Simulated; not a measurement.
# Collinear magnetic orders of hypothetical GdSn2Au2, part 2 of 2

A self-consistent run ends on one state, which hangs on the start. Several orders of hypothetical GdSn2Au2 are therefore started and their energies compared.

Plane-wave spin-polarised DFT; first run at PBE with U = 4.8 eV on Gd f; each input names its own settings.

So far. Step 4 (Run 1 (ferro +)): The run ends ferromagnetic, with moments up to 7.16 μB.

**5. Run 2 (antiferro q=(0,1/2,0) +−)**

Level of this step: PBE with U = 4.8 eV on Gd f; plane-wave spin-polarised DFT, collinear, default PAW files, self-consistent single point.

Wavevectors q are in fractions of the reciprocal vectors of the first cell as typed.

Now an order with opposed moments, at the same cutoff and smearing.

The cell is doubled to 10 atoms to hold this order.

Input file input.yaml:

```yaml
crystal:
  lattice:
    - [-2.2991817, 2.2991817, 5.7542147]
    - [4.5983634, -4.5983634, 11.5084294]
    - [2.2991817, 2.2991817, -5.7542147]
  atoms:
    - { symbol: Gd, position: [0.0, 0.0, 0.0], spin: 7.0 }
    - { symbol: Gd, position: [0.0, 0.5, 0.0], spin: -7.0 }
    - { symbol: Sn, position: [0.62004712, 0.31002356, 0.0] }
    - { symbol: Sn, position: [0.62004712, 0.81002356, 0.0] }
    - { symbol: Sn, position: [0.37995288, 0.18997644, 0.0] }
    - { symbol: Sn, position: [0.37995288, 0.68997644, 0.0] }
    - { symbol: Au, position: [0.75, 0.125, 0.5] }
    - { symbol: Au, position: [0.75, 0.625, 0.5] }
    - { symbol: Au, position: [0.25, 0.375, 0.5] }
    - { symbol: Au, position: [0.25, 0.875, 0.5] }
magnetization:
  spin_polarized: true
kpoints:
  mp_grid: { grid: [12, 6, 12] }
hamiltonian:
  xc: pbe
  hubbard: { sites: [{ species: Gd, l: f, u_eff: 4.8 }] }
scf:
  occupations: { method: fermi_dirac, width: 0.1 }
  lower_state_search: "off"
checkpoint:
  write: ground.run
  compress: false
  write_wavefunctions: false
  write_every: 100000
```

Run with:

```
$ dft run input.yaml --threads 2 --pin off --max-ram 5120MiB --backend cpu --events-out ev --progress --plain --runs-dir out
```

Numbers of over 12 decimals in the logs are rounded to 6 here.

Output:

```text
basis.fft_grid_basis auto: the FFT boxes are laid along the combinations [[1, 0, 1], [0, 1, 2], [0, 0, 1]] of the cell's own vectors, 4.598, 9.197 and 6.609 Å long. The dense box has 32×64×45 points. Along the cell's own vectors, as sized, it would have 45×90×45, 1.98 times as many. Of the 4 symmetry operations that the crystal satisfies within crystal.symmetry.tolerance (time reversal apart; of a slab, those that ke [...]
Gd: projections on atomic orbitals take those of the free atom [Kr 4d10] 4f7 5s2 5p6 5d1 6s2, of charge +0.00 (hamiltonian.pseudopotentials.projection_atoms); the dataset's partial waves leave at most 2.5e-4 of an orbital's norm unspanned inside its sphere
Sn: projections on atomic orbitals take those of the free atom [Kr] 4d10 5s2 5p2, of charge +0.00 (hamiltonian.pseudopotentials.projection_atoms); the dataset's partial waves leave at most 5.0e-6 of an orbital's norm unspanned inside its sphere
Au: projections on atomic orbitals take those of the free atom [Kr 4d10 4f14] 5s2 5p6 5d10 6s1, of charge +0.00 (hamiltonian.pseudopotentials.projection_atoms); the dataset's partial waves leave at most 9.9e-5 of an orbital's norm unspanned inside its sphere
Engine: dft, aarch64-unknown-linux-gnu
Pseudopotentials: kind: paw
Pseudopotential: Gd, paw, valence charge 18, recommended cutoff 420 eV (normal), Gd.paw
Pseudopotential: Sn, paw, valence charge 14, recommended cutoff 420 eV (normal), Sn.paw
Pseudopotential: Au, paw, valence charge 19, recommended cutoff 420 eV (normal), Au.paw
Functional definition: PBE
  parameter kappa = 0.804
  parameter beta = 0.066725
  exchange = pbe_x(kappa = kappa, mu = beta*pi^2/3)
  correlation = pbe_c(beta = beta)
Error: memory limit exceeded: the `cold-start seed` phase needs 6.14 GiB against the run's memory maximum of 5.00 GiB; largest carriers: wavefunctions 3.77 GiB, hubbard atomic tables 1.89 GiB, unmodelled-tail allowance 0.30 GiB, ion tables 0.09 GiB, plane-wave basis 0.07 GiB; a later phase of this entry needs more than this one; wavefunction blocks cannot be spilled: the DFT+U terms tabulate every k-point at once
with nothing else changed it takes a maximum of at least 6.14 GiB, with nothing to spare, and 6.76 GiB leaves up to a tenth: --max-ram 6.76GiB where that set the maximum, else more of the term that did, and with no share typed, where 6.76 GiB is over 0.88 of the host's memory or its container's limit, a share of 0.88 or more that holds the maximum too (--max-ram-frac F), where one does; The budget is ten elevenths of [...]
```

The job ended after 12 s (2 threads of Arm Neoverse V2, shared host; peak memory 2.2 GiB).

The run ended with an error.

The program's message: “Error: memory limit exceeded: the `cold-start seed` phase needs 6.14 GiB against the run's memory maximum of 5.00 GiB; largest carriers: wavefunctions 3.77 GiB, hubbard atomic tables 1.89 GiB, unmodel …”

The program's reason: memory limit exceeded: the `cold-start seed` phase needs 6.14 GiB against the run's memory maximum of 5.00 GiB.

**6. Run 3 (antiferro q=(0,0,1/2) +−)**

The density is converged from the given moments; the state reached depends on that start.

This order needs a doubled cell of 10 atoms.

input.yaml, the sections that differ from step 5:

```yaml
crystal:
  lattice:
    - [-2.2991817, 2.2991817, 5.7542147]
    - [2.2991817, -2.2991817, 5.7542147]
    - [4.5983634, 4.5983634, -11.5084294]
  atoms:
    - { symbol: Gd, position: [0.0, 0.0, 0.0], spin: 7.0 }
    - { symbol: Gd, position: [0.0, 0.0, 0.5], spin: -7.0 }
    - { symbol: Sn, position: [0.62004712, 0.62004712, 0.0] }
    - { symbol: Sn, position: [0.62004712, 0.62004712, 0.5] }
    - { symbol: Sn, position: [0.37995288, 0.37995288, 0.0] }
    - { symbol: Sn, position: [0.37995288, 0.37995288, 0.5] }
    - { symbol: Au, position: [0.75, 0.25, 0.25] }
    - { symbol: Au, position: [0.75, 0.25, 0.75] }
    - { symbol: Au, position: [0.25, 0.75, 0.25] }
    - { symbol: Au, position: [0.25, 0.75, 0.75] }
kpoints:
  mp_grid: { grid: [12, 12, 6] }
# magnetization, hamiltonian, scf, checkpoint: as in step 5
```

Output:

```text
[...]
Crystal: 10 atoms, lattice volume = 243.345 Å³
Basis set: ecut = 420 eV, 4753 PW (Γ)
Bands: 110, of which v1, the nominal top of the filled ones, is band 84 counted from 1 (83 counted from 0)
Symmetry: 8 space group operations
[...]
k-points: 154 of 864
[...]
Starting moments: Σ|m| = 14 μB on 2 of 10 sites
[...]
Free energy (F): -95362.366799 eV
[...]
Internal energy: -95362.275891 eV  (E = F + TS)
E sigma→0 (E₀):  -95362.321345 eV
Entropy (-TS):   -0.090908 eV (-9.091 meV/atom)
Fermi energy:    14.321828 eV
[...]
Occupation matrices written to <dir>
[key lines of the parts left out:]
SCF converged after 17 iterations
Magnetization: 0.0000 μB (84.0000 up, 84.0000 down)
```

Run time: 4 min. Hardware: 2 threads; peak memory 4.6 GiB.

Site moment by atom:

```csv
atom,site moment (μB)
Gd1,7.19
Gd2,-7.19
Sn3,0.00
Sn4,0.00
Sn5,0.00
Sn6,0.00
Au7,0.00
Au8,0.00
Au9,0.00
Au10,0.00
```

The run ends antiferromagnetic, with moments up to 7.19 μB, 1.09 meV an atom below the first run in free energy.

**7. The states side by side**

Lowest of the starts tried; no proof of the ground state. Ranking, by row:

```csv
typed order,final state,order kept,energy over the lowest (meV an atom),energy (meV a magnetic atom),largest moment (μB),net moment (μB a cell),atoms
"antiferro q=(0,0,1/2) +-",antiferromagnetic,yes,0,0,7.193,0,10
ferro +,ferromagnetic,yes,1.091,5.456,7.164,7.138,5
```

**8. Results**

```json
{
  "lowest state found": "antiferromagnetic (typed antiferro q=(0,0,1/2) +−)",
  "largest site moment in that state": "7.19 μB",
  "net moment a cell in that state": "0 μB",
  "next state": "ferromagnetic, 5.46 meV a magnetic atom higher"
}
```

**Reading.** Of the runs that finished, the antiferromagnetic state from the start «antiferro q=(0,0,1/2) +−» lies lowest, with moments up to 7.19 μB, 5.5 meV a magnetic atom below the next, a ferromagnetic state. The moments on Gd change by no more than 1 % between the orders, so they keep their size. Not in the ranking, since the run did not finish: «antiferro q=(0,1/2,0) +−». Over both relaxations the volume changed by +13.9 %. The shortest Gd–Gd distance went from 4.50 to 4.60 Å.

**Limits.** Only free energies at a smearing of 0.1 eV are compared; with states at the Fermi level the differences shift at zero width. Only the starts of this study were tried; further patterns, canted and longer-period orders are not in the ranking. The program's own search for lower states was off in the run that this rests on. The 4f shell is half filled, so it carries no orbital moment to first order.

[Logs and program files are shortened in this print: banners, set-up blocks, solver, clock and traceback lines can be left out without a mark of their own.]

[Logs are printed without paths, hosts, clocks, repeated set-up lines and the standing remarks that a program may print on its own settings, such as how far it seeks lower states.]

[Hosts, paths, dates, database ids (printed as entryN), source tags and the programs' standing remarks are cut or masked in the printed files.]

[Where a cell is said to come from a database of computed structures, the database is the Materials Project.]
